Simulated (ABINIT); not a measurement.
**A GW chain in ABINIT: In2S3 (R-3c)**

Wanted: ground state, empty states, screening and self-energy for In2S3 (R-3c).

Program: ABINIT 10.8.3. Level of theory: PBEsol and many-body steps on it, plane waves. Results are calculated unless marked as measured.

Most raw output is cut from this account.

**1. Starting point**

The structure is trigonal, space group R-3c (No. 167). The conventional cell has a = 6.561 Å, b = 6.561 Å, c = 17.570 Å, α = 90.00°, β = 90.00°, γ = 120.00°. Nearest to In lie 6 S at 2.51 to 2.75 Å. Nearest to S lie 4 In at 2.51 to 2.75 Å. Farther neighbours and most contacts between anions are not listed.

The cell and positions come from the Crystallography Open Database and are kept as given unless a step says otherwise.

**2. Ground state**

This step: ABINIT 10.8.3; DFT, PBEsol, plane waves, norm-conserving pseudopotentials.

The ground-state density comes first.

Contents of run.abi:

```
acell 3*1.0 Angstrom
rprim 
  3.280500000020 1.893997558088 5.856666666700
  -3.280500000020 1.893997558088 5.856666666700
  0.000000000000 -3.787995116177 5.856666666700
ntypat 2
znucl 49 16
natom 10
typat 1 1 1 1 2 2 2 2 2 2
xred 
  0.355000000000 0.355000000000 0.355000000000
  0.145000000000 0.145000000000 0.145000000000
  0.645000000000 0.645000000000 0.645000000000
  0.855000000000 0.855000000000 0.855000000000
  0.560000000000 0.940000000000 0.250000000000
  0.250000000000 0.560000000000 0.940000000000
  0.940000000000 0.250000000000 0.560000000000
  0.440000000000 0.060000000000 0.750000000000
  0.750000000000 0.440000000000 0.060000000000
  0.060000000000 0.750000000000 0.440000000000
pp_dirpath "pseudos"
pseudos "In.upf, S.upf"
ecut 31
ngkpt 4 4 4
nshiftk 1
shiftk 0 0 0
kptopt 1
chksymbreak 0
nband 53
occopt 1
tolvrs 1e-10
nstep 60
prtwf 0
optforces 0
optstress 0
indata_prefix "in"
outdata_prefix "out"
tmpdata_prefix "tmp"
```

Launch:

```bash
> OMP_NUM_THREADS=1 mpirun -n 4 abinit run.abi > log
```

It took 2.8 min on 4 MPI ranks of Arm Neoverse V2, shared host; peak memory 0.84 GiB.

This step gave:

| Item | Value |
| --- | --- |
| total energy | -9020.3508 eV |
| gap | 0.4699 eV |
| k of the valence top | 0.25, 0, 0 |
| k of the conduction bottom | 0, 0, 0 |
| least direct gap | 0.6857 eV |

The gap is indirect, with the least direct gap 0.22 eV higher.

**3. Bands along the symmetry lines**

Levels along a band path, at the cheap level, show where the edges lie and whether the meshes to come will hold them.

run.abi, as its differences from that of step 2:

```diff
@@ -23,14 +23,45 @@
 ecut 31
-ngkpt 4 4 4
-nshiftk 1
-shiftk 0 0 0
-kptopt 1
-chksymbreak 0
-nband 53
-occopt 1
-tolvrs 1e-10
-nstep 60
+iscf -2
+irdden 1
+kptopt 0
+nkpt 31
+kpt 
+  0.00000000 0.00000000 0.00000000
+  0.12500000 0.12500000 0.12500000
+  0.25000000 0.25000000 0.25000000
+  0.37500000 0.37500000 0.37500000
+  0.50000000 0.50000000 0.50000000
+  0.56590297 0.43409703 0.50000000
+  0.63180593 0.36819407 0.50000000
+  0.69770889 0.30229111 0.50000000
+  0.76361186 0.23638814 0.50000000
+  0.50000000 -0.23638814 0.23638814
+  0.50000000 -0.17729111 0.17729111
+  0.50000000 -0.11819407 0.11819407
+  0.50000000 -0.05909703 0.05909703
+  0.50000000 0.00000000 0.00000000
+  0.37500000 0.00000000 0.00000000
+  0.25000000 0.00000000 0.00000000
+  0.12500000 0.00000000 0.00000000
+  0.00000000 0.00000000 0.00000000
+  0.09204852 -0.09204852 0.00000000
+  0.18409703 -0.18409703 0.00000000
+  0.27614555 -0.27614555 0.00000000
+  0.36819407 -0.36819407 0.00000000
+  0.63180593 0.00000000 0.36819407
+  0.59885445 0.00000000 0.40114555
+  0.56590297 0.00000000 0.43409703
+  0.53295148 0.00000000 0.46704852
+  0.50000000 0.00000000 0.50000000
+  0.37500000 0.00000000 0.37500000
+  0.25000000 0.00000000 0.25000000
+  0.12500000 0.00000000 0.12500000
+  0.00000000 0.00000000 0.00000000
+istwfk *1
+nband 51
+nbdbuf 2
+tolwfr 1e-08
+nstep 40
 prtwf 0
-optforces 0
-optstress 0
+prtvol 0
 indata_prefix "in"
```

It took 3.3 min on 4 MPI ranks; peak memory 0.7 GiB.

This step gave:

| Property | Result |
| --- | --- |
| gap | 0.4503 eV |
| k of the valence top | 0.1841, -0.1841, 0 |
| k of the conduction bottom | 0, 0, 0 |
| least direct gap | 0.6857 eV |

The gap is 0.450 eV, −0.020 eV from the run before at this level.

The electronic bands at the labelled points (eV, zero at the top of the highest filled band):

```csv
point,band 41,band 42,band 43,band 44,band 45,band 46,band 47,band 48
Γ,-0.35,-0.33,-0.24,-0.24,0.45,2.22,3.11,4.85
halfway,-0.40,-0.40,-0.23,-0.23,1.60,2.28,2.94,4.48
T,-0.33,-0.33,-0.33,-0.33,2.02,2.02,3.49,3.49
halfway,-0.83,-0.83,-0.46,-0.46,2.33,2.33,3.66,3.66
H2,-0.60,-0.60,-0.37,-0.37,2.41,2.41,3.07,3.07
jump to H0,-0.60,-0.60,-0.37,-0.37,2.41,2.41,3.07,3.07
halfway,-0.57,-0.57,-0.26,-0.26,2.23,2.23,2.96,2.96
L,-0.97,-0.97,-0.16,-0.16,2.24,2.24,3.13,3.13
halfway,-0.57,-0.56,-0.20,-0.02,1.96,2.20,3.28,4.17
Γ,-0.35,-0.33,-0.24,-0.24,0.45,2.22,3.11,4.85
halfway,-0.62,-0.22,-0.19,0.00,2.13,2.26,3.35,3.65
S0,-0.62,-0.52,-0.48,-0.20,2.27,2.50,2.73,3.10
jump to S2,-0.62,-0.52,-0.48,-0.20,2.27,2.50,2.73,3.10
halfway,-0.83,-0.62,-0.28,-0.19,2.55,2.67,3.02,3.03
F,-0.93,-0.65,-0.21,-0.18,2.57,2.86,2.88,3.41
halfway,-0.61,-0.55,-0.32,-0.20,2.00,2.49,3.40,4.09
Γ,-0.35,-0.33,-0.24,-0.24,0.45,2.22,3.11,4.85
```

**4. Empty states on the mesh, 2×2×2 mesh, 145 bands**

The sums over transitions need many empty states on a uniform mesh; this step solves for them.

Contents of run.abi:

```
acell 3*1.0 Angstrom
rprim 
  3.280500000020 1.893997558088 5.856666666700
  -3.280500000020 1.893997558088 5.856666666700
  0.000000000000 -3.787995116177 5.856666666700
ntypat 2
znucl 49 16
natom 10
typat 1 1 1 1 2 2 2 2 2 2
xred 
  0.355000000000 0.355000000000 0.355000000000
  0.145000000000 0.145000000000 0.145000000000
  0.645000000000 0.645000000000 0.645000000000
  0.855000000000 0.855000000000 0.855000000000
  0.560000000000 0.940000000000 0.250000000000
  0.250000000000 0.560000000000 0.940000000000
  0.940000000000 0.250000000000 0.560000000000
  0.440000000000 0.060000000000 0.750000000000
  0.750000000000 0.440000000000 0.060000000000
  0.060000000000 0.750000000000 0.440000000000
pp_dirpath "pseudos"
pseudos "In.upf, S.upf"
ecut 31
ngkpt 2 2 2
nshiftk 1
shiftk 0 0 0
kptopt 1
chksymbreak 0
iscf -2
irdden 1
istwfk *1
nband 145
nbdbuf 12
tolwfr 1e-09
nstep 60
prtvol 0
indata_prefix "in"
outdata_prefix "out"
tmpdata_prefix "tmp"
```

It took 2.9 min on 4 MPI ranks; peak memory 0.58 GiB; 12 min of CPU time.

This step gave:

```
gap                                                           : 0.6106 eV
k of the valence top                                          : 0.5, 0, 0
k of the conduction bottom                                    : 0, 0, 0
least direct gap                                              : 0.6857 eV
k points computed                                             : 4
lowest point of the top converged band, above the valence top : 26.26 eV
```

On this mesh the gap is 0.611 eV. The earlier step found 0.470 eV, so this mesh misses an edge.

**5. Screening, 2×2×2 mesh, 133 bands, screening to 87.1 eV**

The RPA dielectric matrix is built and inverted for each q.

This step: RPA screening on PBEsol, plane waves, norm-conserving pseudopotentials.

run.abi, as its differences from that of step 4:

```diff
@@ -28,10 +28,11 @@
 chksymbreak 0
-iscf -2
-irdden 1
 istwfk *1
-nband 145
-nbdbuf 12
-tolwfr 1e-09
-nstep 60
-prtvol 0
+occopt 1
+irdwfk 1
+optdriver 3
+nband 133
+ecuteps 3.2
+inclvkb 2
+awtr 1
+symchi 1
 indata_prefix "in"
```

Run time: 90 s. Hardware: 4 MPI ranks; peak memory 2.9 GiB.

This step gave:

```
ε∞ with local fields, on this mesh, along the program's q direction : 41.47
the same without local fields                                       : 43.76
plasma frequency                                                    : 23.57 eV
plane waves in the screening matrix                                 : 405
```

Local fields lower ε∞ by 5 %. On a Γ-centred mesh this coarse the value itself is usually too large, while a short band sum pulls it down.

**6. Self-energy, 2×2×2 mesh, 133 bands, screening to 87.1 eV**

The self-energy is evaluated for the states that the input lists, and the levels follow from it, in one-shot runs by the linearised quasiparticle equation.

This step: G0W0 on PBEsol, plane waves, norm-conserving pseudopotentials.

run.abi, as its differences from that of step 5:

```diff
@@ -31,8 +31,17 @@
 irdwfk 1
-optdriver 3
+optdriver 4
 nband 133
+gwcalctyp 0
+ecutsigx 31
+symsigma 1
+nkptgw 2
+kptgw 
+  0.5000000000 0.0000000000 0.0000000000
+  0.0000000000 0.0000000000 0.0000000000
+bdgw 
+  43 46
+  43 46
 ecuteps 3.2
-inclvkb 2
-awtr 1
-symchi 1
+irdscr 1
+ppmodel 1
 indata_prefix "in"
```

It took 14 s on 4 MPI ranks; peak memory 2 GiB; 57 s of CPU time.

Numbers from this step:

* G0W0 gap on the points computed: 1.187 eV
* starting gap on the mesh: 0.6106 eV
* k of the valence top: 0.5, 0, 0
* k of the conduction bottom: 0, 0, 0
* Z at the valence top: 0.772
* Z at the conduction bottom: 0.8
* least direct G0W0 gap on the computed points: 1.325 eV

The gap on the mesh goes from 0.61 eV to 1.19 eV, a correction of +0.58 eV. The start differs from the 0.47 eV found before because the two sample other k points.

Limits: finite bands, cutoff and mesh; exchange with frozen shells missing; no spin-orbit coupling; coarse k mesh. v1 is the top filled band, c1 the lowest empty one. The levels before and after the correction (eV, zero at the valence-band top of each column):

```csv
,conduction bottom,valence top
Kohn-Sham,0.61,0.00
G0W0,1.19,0.00
```

```csv
,level,energy (eV)
Kohn-Sham,(0.5 0 0) v2-v1,0.000
Kohn-Sham,(0.5 0 0) c1-c2,2.398
Kohn-Sham,Γ v2-v1,-0.075
Kohn-Sham,Γ c1,0.611
Kohn-Sham,Γ c2,2.385
G0W0,(0.5 0 0) v2-v1,0.000
G0W0,(0.5 0 0) c1-c2,2.930
G0W0,Γ v2-v1,-0.138
G0W0,Γ c1,1.187
G0W0,Γ c2,2.860
```

**7. Where the time went**

Times are wall times on 4 MPI ranks of Arm Neoverse V2, shared host, good to a factor of about two.

```csv
step,time,share,memory (GiB)
ground state,2.8 min,26 %,0.84
bands along the symmetry lines,3.3 min,31 %,0.7
empty states on the mesh,2.9 min,27 %,0.58
screening,90 s,14 %,2.9
self-energy,14 s,2 %,2.0
```

**8. Results**

| Property | Result |
| --- | --- |
| PBEsol gap | 0.45 eV, indirect |
| G0W0 gap on the mesh | 1.19 eV |
| G0W0 gap over the zone (rigid shift) | 1.03 eV |
| GW settings | 2×2×2 mesh, 133 bands, screening to 87.1 eV, Godby-Needs plasmon pole |
| known limits | not at the basis limit; exchange with frozen shells missing; mesh may overstate the screening; no spin-orbit coupling; coarse k mesh |

What this shows: G0W0 moves the gap on the mesh from 0.61 eV to 1.19 eV (+0.58 eV), with Z of 0.77 and 0.80 at the edges. The mesh misses the band edges by 0.16 eV in all; a rigid shift gives 1.03 eV for the zone. Local fields lower the RPA ε∞ on this mesh from 43.76 to 41.47; a Γ-centred mesh this coarse tends to raise both, most where the direct gap is narrow, while a short band sum lowers them. Only 2 of the mesh's irreducible points were corrected, so a valley elsewhere could overtake. Bands and cutoff are finite, so the gap is not at the basis limit. The miss can reach some tenths of an eV and take either sign; the mesh is an error of its own. In the G0W0 run levels were corrected at 2 k points alone, so a gap called «on the mesh» is the least over those, and an edge elsewhere would be missed. A denser mesh or path gives a starting gap of 0.45 eV: the GW mesh misses a band edge, so its gaps are not the fundamental one. The 2×2×2 mesh is coarse for this cell, which bears on the long-range parts of exchange and screening. The norm-conserving file of at least one element keeps a d shell over frozen s and p shells of the same row. Exchange with those shells is missing from the self-energy, an error of 0.3 to 0.9 eV in cases checked, whose sign depends on which edge lies on those atoms. The RPA ε∞ on this mesh reaches over 25; with a narrow direct gap a coarse mesh can overstate it, and the correction is then too small. The many-body steps are scalar-relativistic: spin-orbit coupling is not in them.

[Paths, hosts, dates, memory and timing lines, banners, echoed tables and standing remarks are left out of the program output.]

[Logs are printed without paths, hosts, clocks, repeated set-up lines and the standing remarks that a program may print on its own settings, such as how far it seeks lower states.]

[Runs of the session that timed out or met a known fault of the program may be left out.]

[Hosts, paths, dates, database ids (printed as entryN), source tags and the programs' standing remarks are cut or masked in the printed files.]

[G0W0 gaps are taken among the corrected bands and points alone; a level outside them can change the order at an edge.]

[Where the unnamed code stands beside ABINIT at settings called matched, ABINIT's density can come from a denser mesh and the files from another edition; pairs whose starting gaps differed by over 0.03 eV were left out, so agreement reads better than it is.]
